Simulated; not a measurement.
# The antisite Zn_S in ZnS (F-43m) at charge +1

How does the lattice of ZnS (F-43m) respond to Zn_S at charge +1, and which states lie at the filling edge? The model is a cell of 54 host atoms with 1 S taken out and 1 Zn put in.

Main program and level: unnamed code; plane-wave PAW DFT, r2SCAN and HSE06; relaxation and single points of a defect supercell at fixed charge in a uniform background.

This is a report of a sequence of runs, with most program output left out.

In doubt: a hybrid run on one k-point (steps 3, 4), which bears on gaps, levels and energies.

### 1. Starting point

The cell holds 54 atoms: 28 Zn and 26 S. Its edges and angles: a = 11.435 Å, b = 11.435 Å, c = 11.435 Å, α = 60.0°, β = 60.0°, γ = 60.0°. It derives from ZnS (space group F-43m). Nearest the centre at fractional (0.250, 0.583, 0.583): Zn10 at 0.00 Å, Zn35 at 2.33 Å, Zn17 at 2.33 Å, Zn29 at 2.33 Å, Zn33 at 2.33 Å, S16 at 3.81 Å, S12 at 3.81 Å, S52 at 3.81 Å. The cell carries charge +1.

Coordinates:

```xyz
54
Lattice="0.0000 8.0855 8.0855 8.0855 0.0000 8.0855 8.0855 8.0855 0.0000" Properties=species:S:1:pos:R:3 pbc="T T T"
Zn    0.0000    0.0000    0.0000
S     4.0427    4.0427    4.0427
Zn    2.6952    2.6952    0.0000
S     6.7379    6.7379    4.0427
Zn    5.3903    5.3903    0.0000
S     9.4331    9.4331    4.0427
Zn    2.6952    0.0000    2.6952
S     6.7379    4.0427    6.7379
Zn    5.3903    2.6952    2.6952
Zn    9.4331    6.7379    6.7379
Zn    8.0855    5.3903    2.6952
S    12.1282    9.4331    6.7379
Zn    5.3903    0.0000    5.3903
S     9.4331    4.0427    9.4331
Zn    8.0855    2.6952    5.3903
S    12.1282    6.7379    9.4331
Zn   10.7806    5.3903    5.3903
S    14.8234    9.4331    9.4331
Zn    0.0000    2.6952    2.6952
S     4.0427    6.7379    6.7379
Zn    2.6952    5.3903    2.6952
S     6.7379    9.4331    6.7379
Zn    5.3903    8.0855    2.6952
S     9.4331   12.1282    6.7379
Zn    2.6952    2.6952    5.3903
S     6.7379    6.7379    9.4331
Zn    5.3903    5.3903    5.3903
S     9.4331    9.4331    9.4331
Zn    8.0855    8.0855    5.3903
S    12.1282   12.1282    9.4331
Zn    5.3903    2.6952    8.0855
S     9.4331    6.7379   12.1282
Zn    8.0855    5.3903    8.0855
S    12.1282    9.4331   12.1282
Zn   10.7806    8.0855    8.0855
S    14.8234   12.1282   12.1282
Zn    0.0000    5.3903    5.3903
S     4.0427    9.4331    9.4331
Zn    2.6952    8.0855    5.3903
S     6.7379   12.1282    9.4331
Zn    5.3903   10.7806    5.3903
S     9.4331   14.8234    9.4331
Zn    2.6952    5.3903    8.0855
S     6.7379    9.4331   12.1282
Zn    5.3903    8.0855    8.0855
S     9.4331   12.1282   12.1282
Zn    8.0855   10.7806    8.0855
S    12.1282   14.8234   12.1282
Zn    5.3903    5.3903   10.7806
S     9.4331    9.4331   14.8234
Zn    8.0855    8.0855   10.7806
S    12.1282   12.1282   14.8234
Zn   10.7806   10.7806   10.7806
S    14.8234   14.8234   14.8234
```

Known beforehand: the electronic dielectric constant, 6.09, and the static one, 9.21, computed on the host (DFPT, PBEsol, on the r2SCAN cell), and a cell off the functional's own equilibrium shifts the ionic part.

The cell's shortest repeat is 11.4 Å.

Spin is on, and the cell's moment is fixed at 1 μB.

### 2. Geometry, r2SCAN

Random displacements of about 0.05 Å break the site symmetry at the start, so that the relaxation can reach a distorted minimum if there is one. Forces are taken at one point at (¼, ¼, ¼). The cell holds 1 electron fewer than the neutral one, with a uniform background that keeps it neutral on the whole. The electron count is odd, so at least one spin is unpaired; this run locks the moment at 1 μB.

qp1_M1.relax/input.yaml

```yaml
crystal:
  lattice:
    - [0.0, 2.69516123, 2.69516123]
    - [2.69516123, 0.0, 2.69516123]
    - [2.69516123, 2.69516123, 0.0]
  atoms:
    - { symbol: Zn, position: [0.0, 0.0, 0.0] }
    - { symbol: S, position: [0.75, 0.75, 0.75] }
  supercell: [3, 3, 3]
  defects: [{ substitution: { at: 9, symbol: Zn } }]
total_charge: 1
basis:
  ecutwfc: 500
  xc_grid: 2
hamiltonian:
  xc: r2scan
  pseudopotentials: { kind: paw, paw: { folder: soft_1 } }
kpoints:
  mp_grid: { grid: [1, 1, 1], shift: [0.25, 0.25, 0.25] }
magnetization:
  spin_polarized: true
  initial_magnetization: 1
  spin_locking: { lock_magnetization: hard }
scf:
  occupations: { method: fixed }
  max_iter: 60
output:
  forces: true
  charged_corrections:
    epsilon: 6.09
    static_epsilon: 9.21
    defect_position: [0.25, 0.583333, 0.583333]
relax:
  f_tol: 0.02
  max_steps: 60
  random_displacement: { amplitude: 0.05, seed: 5136 }
checkpoint:
  write: "../qp1_M1.relax.run"
  compress: false
  write_wavefunctions: true
  write_every: 100000
```

Started as:

```bash
dft run input.yaml --threads 8 --pin off --max-ram 18841MiB --backend cpu --events-out ev --progress --plain --runs-dir out
```

The job ended after 3.3 min (8 threads of Arm Neoverse V2, shared host; peak memory 5 GiB; 26 min of CPU time).

Relaxation path:

```
step  energy less that of the first step (eV)  largest force component (eV/Å)
   1                                   0.0000                          1.5048
   2                                  -0.9673                          0.8628
   3                                  -1.4025                          0.1543
   4                                  -1.4219                          0.0412
   5                                  -1.4194                          0.0703
   6                                  -1.4245                          0.0174
```

Relaxation step 5 was tried and not accepted.

The atoms that moved most (Å, from the sites as typed, ahead of the random displacement, the mean shift of all atoms taken out):

```
atom      dx      dy      dz  length
Zn29  -0.184   0.122  -0.185   0.288
Zn33  -0.159  -0.190   0.054   0.253
Zn17   0.036  -0.181  -0.152   0.240
Zn35   0.100   0.153   0.109   0.213
Zn10   0.092   0.054   0.086   0.138
 S46  -0.057  -0.049  -0.043   0.087
  S8  -0.039  -0.045  -0.056   0.082
 S28   0.003   0.056   0.054   0.078
```

The largest force component ends at 0.0174 eV/Å, within the tolerance of 0.02 eV/Å. The energy fell by 1.42 eV, counted from the randomly displaced start.

Neighbours of Zn10 at the end:

```
atom  distance (Å)
Zn35         2.409
Zn17         2.586
Zn33         2.611
Zn29         2.695
 S16         3.729
 S52         3.764
 S48         3.771
 S14         3.771
 S12         3.780
 S26         3.780
 S28         3.791
  S6         3.818
 S22         3.821
```

### 3. Relaxation, HSE06

A change of functional changes the forces, most of all where a carrier localises, so the structure is relaxed again under HSE06.

qp1_M1.hrelax/input.yaml

```yaml
crystal:
  checkpoint: "../qp1_M1.relax.run"
  host: checkpoint
total_charge: 1
basis:
  ecutwfc: 420
  xc_grid: 2
hamiltonian:
  xc: hse06
  pseudopotentials: { kind: paw, paw: { folder: soft_1 } }
kpoints:
  mp_grid: { grid: [1, 1, 1], shift: [0.25, 0.25, 0.25] }
magnetization:
  spin_polarized: true
  initial_magnetization: 1
  spin_locking: { lock_magnetization: hard }
scf:
  occupations: { method: fixed }
  max_iter: 60
output:
  forces: true
  charged_corrections:
    epsilon: 6.09
    static_epsilon: 9.21
    defect_position: [0.25, 0.583333, 0.583333]
relax:
  f_tol: 0.03
  max_steps: 40
  escape_saddle: false
checkpoint:
  write: "../qp1_M1.hrelax.run"
  compress: false
  write_wavefunctions: true
  write_every: 100000
```

Run time: 19 min. Hardware: 8 threads; peak memory 5.4 GiB; 2.5 h of CPU time.

The steps of the relaxation:

```
step  energy less that of the first step (eV)  largest force component (eV/Å)
   1                                   0.0000                          0.1218
   2                                  -0.0094                          0.0507
   3                                  -0.0113                          0.0119
```

The atoms that moved most (Å):

```
atom      dx      dy      dz  length
Zn35   0.025   0.022   0.026   0.043
Zn17   0.011  -0.017  -0.020   0.029
Zn29  -0.018   0.009  -0.019   0.027
Zn33  -0.017  -0.016   0.012   0.026
Zn10   0.015   0.016   0.013   0.025
  S4  -0.006  -0.008  -0.007   0.012
 S46  -0.008  -0.005  -0.005   0.011
  S8  -0.004  -0.004  -0.006   0.009
```

The largest force component ends at 0.0119 eV/Å, within the tolerance of 0.03 eV/Å. The energy fell by 0.01 eV.

Neighbours of Zn10 at the end:

```
atom  distance (Å)
Zn35         2.427
Zn17         2.626
Zn33         2.650
Zn29         2.729
 S16         3.717
 S52         3.765
 S12         3.765
 S48         3.770
 S14         3.773
 S28         3.778
 S26         3.782
  S6         3.815
 S22         3.819
```

### 4. Levels and charges at this geometry

This run also reports how far each state near the gap is spread, and the spin density at the nuclei.

qp1_M1.hybq/input.yaml

```yaml
crystal:
  checkpoint: "../qp1_M1.hrelax.run"
  host: checkpoint
total_charge: 1
basis:
  ecutwfc: 420
  xc_grid: 2
hamiltonian:
  xc: hse06
  pseudopotentials: { kind: paw, paw: { folder: soft_1 } }
kpoints:
  mp_grid: { grid: [1, 1, 1], shift: [0.25, 0.25, 0.25] }
magnetization:
  spin_polarized: true
  initial_magnetization: 1
  spin_locking: { lock_magnetization: hard }
scf:
  occupations: { method: fixed }
  max_iter: 60
output:
  forces: true
  charged_corrections:
    epsilon: 6.09
    static_epsilon: 9.21
    defect_position: [0.25, 0.583333, 0.583333]
  eigenvalues: true
  eigenstates: { localisation: true }
  populations: true
  efg: {}
  write_density: true
  write_potential: true
  volumetric_format: npy
checkpoint:
  read: "../qp1_M1.hrelax.run"
  write: "../qp1_M1.hybq.run"
  compress: false
  write_wavefunctions: false
  write_every: 100000
```

Run time: 3.8 min. Hardware: 8 threads; peak memory 4.7 GiB.

From eigenstates.tsv, first k-point; energies on the run's zero. The participation number counts the atoms that a state is spread over, of 54; bands count from 0.

```
spin  band  energy (eV)  occupation  participation  largest share on  share
down   239        4.425        1.00           36.5               S48   0.04
down   240        4.613        1.00           37.0               S28   0.04
down   241        4.617        1.00           37.1               S16   0.05
down   242        4.630        1.00           37.4              Zn10   0.08
down   243        5.023        1.00           32.5               S54   0.05
down   244        5.025        1.00           32.5               S24   0.05
down   245        8.449        0.00            7.5              Zn10   0.27
down   246        8.689        0.00            6.4              Zn10   0.30
down   247        8.714        0.00            6.3              Zn10   0.30
down   248        9.145        0.00           52.6              Zn45   0.03
down   249        9.881        0.00           48.2              Zn23   0.03
  up   240        4.577        1.00           41.1               S36   0.04
  up   241        4.601        1.00           37.3               S36   0.04
  up   242        4.606        1.00           37.2               S50   0.05
  up   243        5.014        1.00           32.5               S32   0.05
  up   244        5.016        1.00           32.6               S54   0.05
  up   245        7.145        1.00            6.6              Zn10   0.30
  up   246        8.487        0.00            6.5              Zn10   0.30
  up   247        8.550        0.00            6.3              Zn10   0.30
  up   248        9.118        0.00           52.2              Zn45   0.02
  up   249        9.862        0.00           47.2              Zn35   0.03
  up   250        9.960        0.00           46.0              Zn45   0.04
```

Under HSE06 at one point at (¼, ¼, ¼), the highest filled state is spin up, spread over 7 of 54 atoms, and the lowest empty one, 1.30 eV above it, is spin down, spread over 7 of 54 atoms.

Löwdin populations of the atoms near the centre, and their excess over far atoms of the same element, which can also hold differences between inequivalent host sites (the log counts sites from 0):

```
atom  distance from the centre (Å)  electrons  excess
Zn10                          0.16     11.654   0.995
Zn17                          2.58     10.772   0.113
Zn35                          2.59     10.892   0.233
Zn33                          2.60     10.764   0.105
Zn29                          2.64     10.743   0.084
 S48                          3.77      7.133  -0.019
 S26                          3.77      7.132  -0.020
 S52                          3.79      7.133  -0.018
```

The largest moments in the atoms' spheres: Zn10 0.09, Zn35 0.08, S28 0.03, S12 0.03, S16 0.03, S46 0.02 μB.

Contact couplings A = (2/3) μ0 ge μB gN μN ρs / (2S h), for each element's most abundant magnetic isotope:

```
atom  isotope  distance from the centre (Å)  contact spin density (e/Å³)  A (MHz)
Zn35     67Zn                          2.59                         7.14    296.4
Zn17     67Zn                          2.58                         1.07     44.6
Zn33     67Zn                          2.60                        0.827     34.3
 S28      33S                          3.90                        0.645     32.8
 S12      33S                          3.89                        0.634     32.3
 S16      33S                          3.86                        0.605     30.8
 S46      33S                          3.88                        0.431     21.9
  S8      33S                          3.88                        0.403     20.5
Zn53     67Zn                          5.87                        0.451     18.7
Zn31     67Zn                          5.87                        0.446     18.5
```

Spin density in the ac plane at fractional y = 0.583, through the centre, with atoms of S and Zn within 0.45 Å of it.

Values in units of 1e-2 e/Å³, 13 rows by 16 columns, each cell a mean:
```
 0.0  0.0  0.1  0.6  0.8  0.2  0.1  0.0  0.0  0.0  0.0  0.0  0.0 -0.1  0.0  0.0
 0.0  0.0  0.1  0.9  1.4  0.6  0.0  0.0  0.0  0.0  0.0  0.0  0.0  0.0  0.1 -0.1
 0.0  0.0  0.2  0.5  0.5  0.3  0.1  0.0  0.0  0.0  0.0  0.0  0.0  0.0  0.0  0.0
 0.6  0.5  0.1  2.2  5.3  4.2  1.1  0.0  0.1  0.0  0.1  0.1  0.0  0.0  0.0  0.1
 0.7  2.1  1.6  0.3  4.7  8.8  4.4  0.3  1.2  0.3  0.6  0.4  0.3  0.3  0.6  0.3
 0.2  1.4  3.6  2.8  1.0  3.0  3.5  0.8  0.8  1.0  1.4  0.9  0.4  0.7  0.5  0.8
 0.1  0.2  1.4  3.3  2.5  0.3  0.4  0.3  0.0  0.4  0.1  0.3  0.2  0.2  0.2  0.1
 0.0  0.0  0.2  0.8  1.7  1.3  0.2  0.0  0.0  0.0  0.0  0.0  0.1  0.0  0.0  0.0
 0.0  0.0  0.1  0.4  0.2  0.4  0.3  0.0 -0.1  0.0  0.0  0.0  0.0  0.0  0.0  0.0
 0.0  0.0  0.0  0.4  0.8  0.2  0.0  0.0 -0.1  0.0  0.0  0.0  0.0  0.0  0.0  0.1
 0.0  0.0  0.1  0.6  0.6  0.2  0.0  0.0  0.0  0.0 -0.1  0.0  0.0  0.0  0.0  0.0
 0.0  0.1  0.2  0.3  0.4  0.2  0.0  0.0  0.0  0.0  0.0  0.0  0.0  0.0  0.0  0.0
 0.0  0.0  0.2  1.0  0.9  0.3  0.1  0.0  0.0  0.0  0.0  0.0  0.0  0.0  0.0  0.0
```
Columns run along a (11.4 Å), rows up along c (11.4 Å). Atoms in or near the plane, at fractional coordinates: S at (0.25, 0.25), Zn at (0.25, 0.59), S at (0.25, 0.92), S at (0.58, 0.25), S at (0.59, 0.58), S at (0.58, 0.92), S at (0.91, 0.25), S at (0.91, 0.58), S at (0.92, 0.91).

Electrostatic potential energy in the ac plane at fractional y = 0.583, through the centre, with atoms of S and Zn within 0.45 Å of it. With pseudopotentials it is smooth inside the atoms' cores, unlike the true potential.

Ten even steps from '0' (-37 eV) to '9' (11 eV), each cell a mean:
```
87788610158878885113788788841258
89999711205899995011179999830114
69999962103899998411058999972100
79999998546899999964468999998533
89999999988999999998889999999988
89999999998789999999888999999988
67999999998557999999855799999986
56899865788767888778875689888887
88898610148988886113688788731368
89999820003899996111169999720115
79999972001799999511038999961101
79999998544799999974358999997424
89999999988999999999889999999988
89999999998999999999888999999998
56899999987789999999855799999987
54689878887568987678865589877887
87788521478767884013788788731268
89998601117888984021279999820114
79999841104899998310059999961101
79999986335899999864479999997434
89999999888999999998889999999988
88999999988899999999888999999998
56899999986568999999855789999997
54689867887557898778864579887888
```
Columns run along a (11.4 Å; values clipped at the 3rd and 97th percentile), rows up along c (11.4 Å). Atoms in or near the plane, at fractional coordinates: S at (0.25, 0.25), Zn at (0.25, 0.59), S at (0.25, 0.92), S at (0.58, 0.25), S at (0.59, 0.58), S at (0.58, 0.92), S at (0.91, 0.25), S at (0.91, 0.58), S at (0.92, 0.91).

Valence density in the ac plane at fractional y = 0.583, through the centre, with atoms of S and Zn within 0.45 Å of it. It is the smooth field of the valence electrons, not physical close to the nuclei.

Values in e/Å³, 13 rows by 16 columns, each cell a mean:
```
 0  0  1  1  1  0  0  0  1  1  1  0  0  1  1  1
 0  0  0  1  1  1  0  0  0  1  1  0  0  0  1  1
 0  0  0  0  0  0  0  0  0  0  0  0  0  0  0  1
 0  0  0  0  0  0  0  0  0  0  0  0  0  0  0  0
 0  0  0  3  3  0  0  0  1  1  1  0  0  1  1  1
 0  0  0  4 14  1  0  0  1  1  1  0  0  1  1  1
 0  0  0  0  0  0  0  0  0  1  1  0  0  0  0  1
 0  0  0  0  0  0  0  0  0  0  0  0  0  0  0  0
 1  0  0  1  0  0  0  0  1  1  0  0  0  1  1  0
 0  0  1  1  1  1  0  0  1  1  1  0  0  1  1  1
 0  0  0  1  1  1  0  0  0  1  1  0  0  0  1  1
 0  0  0  0  0  0  0  0  0  0  0  0  0  0  0  0
 1  0  0  0  0  0  0  0  0  0  0  1  0  0  0  0
```
Columns run along a (11.4 Å), rows up along c (11.4 Å). Atoms in or near the plane, at fractional coordinates: S at (0.25, 0.25), Zn at (0.25, 0.59), S at (0.25, 0.92), S at (0.58, 0.25), S at (0.59, 0.58), S at (0.58, 0.92), S at (0.91, 0.25), S at (0.91, 0.58), S at (0.92, 0.91).

### 5. What came out

| Quantity | Value |
| --- | --- |
| charge | +1 |
| total moment | 1.00 μB, locked in the input |
| energy gained in the first finished relaxation of this state as set up | 1.42 eV, from the randomly displaced start |
| largest displacement from the ideal sites (HSE06) | 0.32 Å, counted against the far atoms |
| neighbours of Zn10 (HSE06) | Zn 2.43, Zn 2.63, Zn 2.65, Zn 2.73, S 3.72, S 3.76, S 3.76, S 3.77, S 3.77, S 3.78, S 3.78, S 3.82, S 3.82 Å |
| move of Zn10 off its site | 0.15 Å |
| highest filled state at the first k-point | spin up, spread over 7 of 54 atoms |
| lowest empty state at the first k-point | 1.30 eV above it, spin down, spread over 7 of 54 atoms |
| largest moment in an atom's sphere | 0.09 μB on Zn10, 0.2 Å from the centre; 1 other comes within a tenth of that |
| largest contact hyperfine coupling | 296 MHz (67Zn, Zn35) |

What this shows: At charge +1 the cell relaxes by 1.42 eV from its start (a figure that depends in part on that start) in its first finished relaxation; after the last one (HSE06) atoms stand up to 0.32 Å from the ideal sites; at the first k-point the highest filled state is spread over 7 of 54 atoms and the lowest empty one lies 1.30 eV above it. The energy fell by 1.425 eV from the randomly displaced start; against the sites as typed, Zn29 ends farthest off, by 0.29 Å, once the mean shift is taken out. Under HSE06, first to last step the energy falls by 0.011 eV; the largest move, 0.043 Å, is that of Zn35. What this leaves open: one k-point off the zone centre stands for the whole zone.

[Logs are printed without paths, hosts, clocks, repeated set-up lines and the standing remarks that a program may print on its own settings, such as how far it seeks lower states.]

[Hosts, paths, dates, database ids (printed as entryN), source tags and the programs' standing remarks are cut or masked in the printed files.]

[A defect's name tells the site on which it was built; relaxed atoms can leave that site.]

[For some hosts the program warned that the k-mesh of the response run may be too coarse for force constants and the static dielectric constant; such warnings are not shown here.]
